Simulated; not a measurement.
# Magnetic state of EuZn2As2 from several starts, part 2 of 2

Does EuZn2As2 prefer parallel or opposed moments?

Plane-wave spin-polarised DFT; first run at PBE with U = 3.6 eV on Eu f; each input names its own settings.

So far. Step 2 (Start 1: ferro +): The run ends ferromagnetic, with moments up to 6.86 μB.

### Step 3. Order 2, typed as antiferro q=(0,1/2,0) +−

Level of this step: PBE with U = 3.6 eV on Eu f; plane-wave spin-polarised DFT, collinear, default PAW files, self-consistent single point.

Wavevectors q are in fractions of the reciprocal vectors of the first cell as typed.

Opposed moments come next; the k mesh has the same density, so that energies compare.

The cell is doubled to 10 atoms to hold this order.

File input.yaml:

```yaml
crystal:
  lattice:
    - [4.2070070711, 0.0, 0.0]
    - [-4.207007071, 7.2867499948, 0.0]
    - [0.0, 0.0, 7.0875974526]
  atoms:
    - { symbol: Eu, position: [0.0, 0.0, 0.0], spin: 7.0 }
    - { symbol: Eu, position: [0.0, 0.5, 0.0], spin: -7.0 }
    - { symbol: Zn, position: [0.66666667, 0.166666665, 0.36750673] }
    - { symbol: Zn, position: [0.66666667, 0.666666665, 0.36750673] }
    - { symbol: Zn, position: [0.33333333, 0.333333335, 0.63249327] }
    - { symbol: Zn, position: [0.33333333, 0.833333335, 0.63249327] }
    - { symbol: As, position: [0.66666667, 0.166666665, 0.73305313] }
    - { symbol: As, position: [0.66666667, 0.666666665, 0.73305313] }
    - { symbol: As, position: [0.33333333, 0.333333335, 0.26694687] }
    - { symbol: As, position: [0.33333333, 0.833333335, 0.26694687] }
magnetization:
  spin_polarized: true
kpoints:
  mp_grid: { grid: [10, 5, 6] }
hamiltonian:
  xc: pbe
  hubbard:
    sites: [{ species: Eu, l: f, u_eff: 3.6 }]
    projectors: ortho-atomic
scf:
  occupations: { method: fermi_dirac, width: 0.15 }
  lower_state_search: "off"
checkpoint:
  write: ground.run
  compress: false
  write_wavefunctions: false
  write_every: 100000
```

The run is started by

```bash
$ dft run input.yaml --threads 4 --pin off --max-ram 8192MiB --backend cpu --events-out ev --progress --plain --runs-dir out
```

Numbers of over 12 decimals in the logs are rounded to 6 here.

The program printed:

```text
[...]
Crystal: 10 atoms, lattice volume = 217.273 Å³
Basis set: ecut = 420 eV, 4205 PW (Γ)
Bands: 94, of which v1, the nominal top of the filled ones, is band 71 counted from 1 (70 counted from 0)
Symmetry: 4 space group operations
[...]
k-points: 96 of 300
[...]
Starting moments: Σ|m| = 14 μB on 2 of 10 sites
Starting magnetic order: antiferromagnet; a translation exchanges its spin sublattices: spin-degenerate at every k-point
[...]
SCF iter   1: F=—  HF=-50238.952185 eV  |F-HF|=—  |Δ(HF+E_count)|=         —  Δρ=1.76e-1 (↑1.76e-1 ↓1.76e-1)  dr2=1.71e1  dr2_m=5.93e1  M=0.000 μB ∫|m|=14.918 μB  β_m=1.00  ethr=3.10e-3  ⟨swp⟩=5.9  Hψ=36093  notcnv=0
[...]
SCF iter   2: F=—  HF=-50223.519800 eV  |F-HF|=—  |Δ(HF+E_count)|=    1.54e1  Δρ=3.07e-2 (↑3.07e-2 ↓3.07e-2)  dr2=6.85e0  dr2_m=1.23e0  M=0.000 μB ∫|m|=14.542 μB  β_m=1.00  ethr=3.10e-3  ⟨swp⟩=4.0  Hψ=28855  notcnv=0  defer=113
[...]
spin=Collinear: Resta preconditioning applied to the charge; magnetization (m = ρ↑ − ρ↓) channel mixes plain (no charge-response kernel on spin).
SCF iter   3: F=—  HF=-50227.480742 eV  |F-HF|=—  |Δ(HF+E_count)|=    3.96e0  Δρ=8.20e-3 (↑8.20e-3 ↓8.20e-3)  dr2=1.52e0  dr2_m=7.87e-3  M=0.000 μB ∫|m|=14.353 μB  β_m=1.00  ethr=3.10e-3  ⟨swp⟩=3.3  Hψ=18892  notcnv=0  defer=648
[...]
SCF iter   7: F=—  HF=-50239.410922 eV  |F-HF|=—  |Δ(HF+E_count)|=   7.82e-1  Δρ=2.56e-3 (↑2.56e-3 ↓2.56e-3)  dr2=1.16e-2  dr2_m=1.07e-2  M=0.000 μB ∫|m|=14.196 μB  β_m=0.30  ethr=2.17e-5  ⟨swp⟩=2.5  Hψ=18977  notcnv=0  defer=609
[...]
spin-set hold released at iteration 7 (site moments contracting): the magnetisation degrees of freedom join the quasi-Newton model from the next iteration; the mixer history was flushed
SCF iter   8: F=—  HF=-50239.711219 eV  |F-HF|=—  |Δ(HF+E_count)|=   3.00e-1  Δρ=1.49e-3 (↑1.49e-3 ↓1.49e-3)  dr2=1.96e-3  dr2_m=4.18e-3  M=0.000 μB ∫|m|=14.210 μB  β_m=0.65  ethr=8.15e-6  ⟨swp⟩=2.9  Hψ=15354  notcnv=0  defer=609
[...]
SCF iter  16: F=-50240.007169 eV  HF=-50240.007169 eV  |F-HF|=4.60e-8  |Δ(HF+E_count)|=   5.44e-8  Δρ=3.48e-6 (↑3.48e-6 ↓3.48e-6)  dr2=6.17e-8  dr2_m=1.01e-8  M=0.000 μB ∫|m|=14.209 μB  ethr=7.04e-11  ⟨swp⟩=13.9  Hψ=39833  notcnv=0
SCF 1, on 94 bands, converged in 16 iterations: F = -50240.007169 eV; the run's SCF on all bands comes behind
[...]
SCF converged after 16 iterations
Magnetization: 0.0000 μB (71.0000 up, 71.0000 down)
Absolute magnetization: 14.2124 μB (∫|ρ↑−ρ↓|, with the PAW one-centre terms)
[...]
Per-site moments (μB) at R_I (Å): [(6.860868, 1.270028), (-6.860868, 1.270028), (0.0019836, 1.044172), (-0.0019836, 1.044172), (-0.0019836, 1.044172), (0.0019836, 1.044172), (-0.00454923, 1.044172), (0.00454923, 1.044172), (0.00454923, 1.044172), (-0.00454923, 1.044172)]
Free energy (F): -50240.007169 eV
[...]
Internal energy: -50239.942614 eV  (E = F + TS)
E sigma→0 (E₀):  -50239.974892 eV
Entropy (-TS):   -0.064556 eV (-6.456 meV/atom)
Fermi energy:    10.779751 eV
[...]
--- Band table (eV; the first three rows and the last of 192) ---
  k-point 0 ↑: bands = [... 67 lower, 9.7743, 10.6139, 10.6630, 10.6726, 10.9166, 10.9649, 11.2926, 12.3716, ... 19 higher]
  k-point 1 ↑: bands = [... 67 lower, 9.8014, 10.0533, 10.5126, 10.5238, 10.8266, 11.0469, 11.8909, 12.6491, ... 19 higher]
  k-point 2 ↑: bands = [... 67 lower, 9.8096, 9.8652, 10.2291, 10.2448, 10.7716, 11.2077, 12.1536, 12.4833, ... 19 higher]
  k-point 95 ↓: bands = [... 67 lower, 9.7156, 9.7244, 9.7484, 9.7860, 12.6394, 12.7230, 12.8468, 13.1395, ... 19 higher]
Bands: 96, of which v1, the nominal top of the filled ones, is band 71 counted from 1 (70 counted from 0)
[...]
SCF iter   3: F=-50240.007169 eV  HF=-50240.007169 eV  |F-HF|=2.56e-9  |Δ(HF+E_count)|=   3.16e-9  Δρ=7.76e-7 (↑7.76e-7 ↓7.76e-7)  dr2=7.89e-9  dr2_m=1.73e-10  M=0.000 μB ∫|m|=14.209 μB  ethr=1.12e-11  ⟨swp⟩=1.9  Hψ=20528  notcnv=0
SCF 2 converged in 3 iterations: F = -50240.007169 eV  dr2 = 7.89e-9
SCF converged after 19 iterations (16 of them on 94 bands)
Magnetization: 0.0000 μB (71.0000 up, 71.0000 down)
Absolute magnetization: 14.2123 μB (∫|ρ↑−ρ↓|, with the PAW one-centre terms)
[...]
Per-site moments (μB) at R_I (Å): [(6.860852, 1.270028), (-6.860852, 1.270028), (0.00198362, 1.044172), (-0.00198362, 1.044172), (-0.00198362, 1.044172), (0.00198362, 1.044172), (-0.00454874, 1.044172), (0.00454874, 1.044172), (0.00454874, 1.044172), (-0.00454874, 1.044172)]
Free energy (F): -50240.007169 eV
[...]
Internal energy: -50239.942601 eV  (E = F + TS)
E sigma→0 (E₀):  -50239.974885 eV
Entropy (-TS):   -0.064568 eV (-6.457 meV/atom)
Fermi energy:    10.779786 eV
[...]
--- Band table (eV; the first three rows and the last of 192) ---
  k-point 0 ↑: bands = [... 67 lower, 9.7744, 10.6139, 10.6630, 10.6726, 10.9166, 10.9649, 11.2926, 12.3716, ... 21 higher]
  k-point 1 ↑: bands = [... 67 lower, 9.8016, 10.0533, 10.5126, 10.5239, 10.8266, 11.0469, 11.8908, 12.6491, ... 21 higher]
  k-point 2 ↑: bands = [... 67 lower, 9.8098, 9.8653, 10.2291, 10.2449, 10.7716, 11.2077, 12.1536, 12.4834, ... 21 higher]
  k-point 95 ↓: bands = [... 67 lower, 9.7157, 9.7245, 9.7485, 9.7862, 12.6394, 12.7231, 12.8469, 13.1395, ... 21 higher]
Occupation matrices written to <dir>
```

Run time: 74 s. Hardware: 4 threads of Arm Neoverse V2, shared host; peak memory 3 GiB.

Site moment by atom:

```csv
atom,site moment (μB)
Eu1,6.86
Eu2,-6.86
Zn3,0.00
Zn4,0.00
Zn5,0.00
Zn6,0.00
As7,0.00
As8,0.00
As9,0.00
As10,0.00
```

The run ends antiferromagnetic, with moments up to 6.86 μB, 1.51 meV an atom above the first run in free energy.

### Step 4. The states side by side

Lowest of the starts tried; no proof of the ground state. Ranking, by row:

```csv
typed order,final state,order kept,energy over the lowest (meV an atom),energy (meV a magnetic atom),largest moment (μB),net moment (μB a cell),atoms
ferro +,ferromagnetic,yes,0,0,6.863,6.986,5
"antiferro q=(0,1/2,0) +-",antiferromagnetic,yes,1.512,7.56,6.861,0,10
```

### Step 5. Outcome

```
lowest state found                : ferromagnetic (typed ferro +)
largest site moment in that state : 6.86 μB
net moment a cell in that state   : 6.99 μB
next state                        : antiferromagnetic, 7.56 meV a magnetic atom higher
```

**Reading.** Of the runs that finished, the ferromagnetic state from the start «ferro +» lies lowest, with moments up to 6.86 μB, 7.6 meV a magnetic atom below the next, an antiferromagnetic state. The moments on Eu change by no more than 1 % between the orders, so they keep their size.

What this leaves open: Only free energies at a smearing of 0.15 eV are compared; with states at the Fermi level the differences shift at zero width. Only 2 distinct end states were reached, which is no proof of the ground state: further patterns and wavevectors are not in the ranking. Computed site moments are spin alone, and a bulk measurement is set against the net moment of the parallel state; measured ones hold the orbital part as well. The cell is a computed entry of a database, at its computed volume; whether it is the phase that this substance takes at low temperature was not checked, so the results belong to this structure alone. The program's own search for lower states was off in the run that this rests on. The 4f shell is half filled, so it carries no orbital moment to first order.

Comparison with the measured values:

```
                                     quantity  measured  PBE with U = 3.6 eV on Eu f
moment (net of the parallel state, a Eu) (μB)         7                6.99 (-0.2 %)
```

Measured values from pmc:9427830 (2022).

How well it matches: The moment is off by -0.2 %. No cell relaxation is part of this session.

[Logs and program files are shortened in this print: banners, set-up blocks, solver, clock and traceback lines can be left out without a mark of their own.]

[Logs are printed without paths, hosts, clocks, repeated set-up lines and the standing remarks that a program may print on its own settings, such as how far it seeks lower states.]

[Hosts, paths, dates, database ids (printed as entryN), source tags and the programs' standing remarks are cut or masked in the printed files.]

[Where a cell is said to come from a database of computed structures, the database is the Materials Project.]
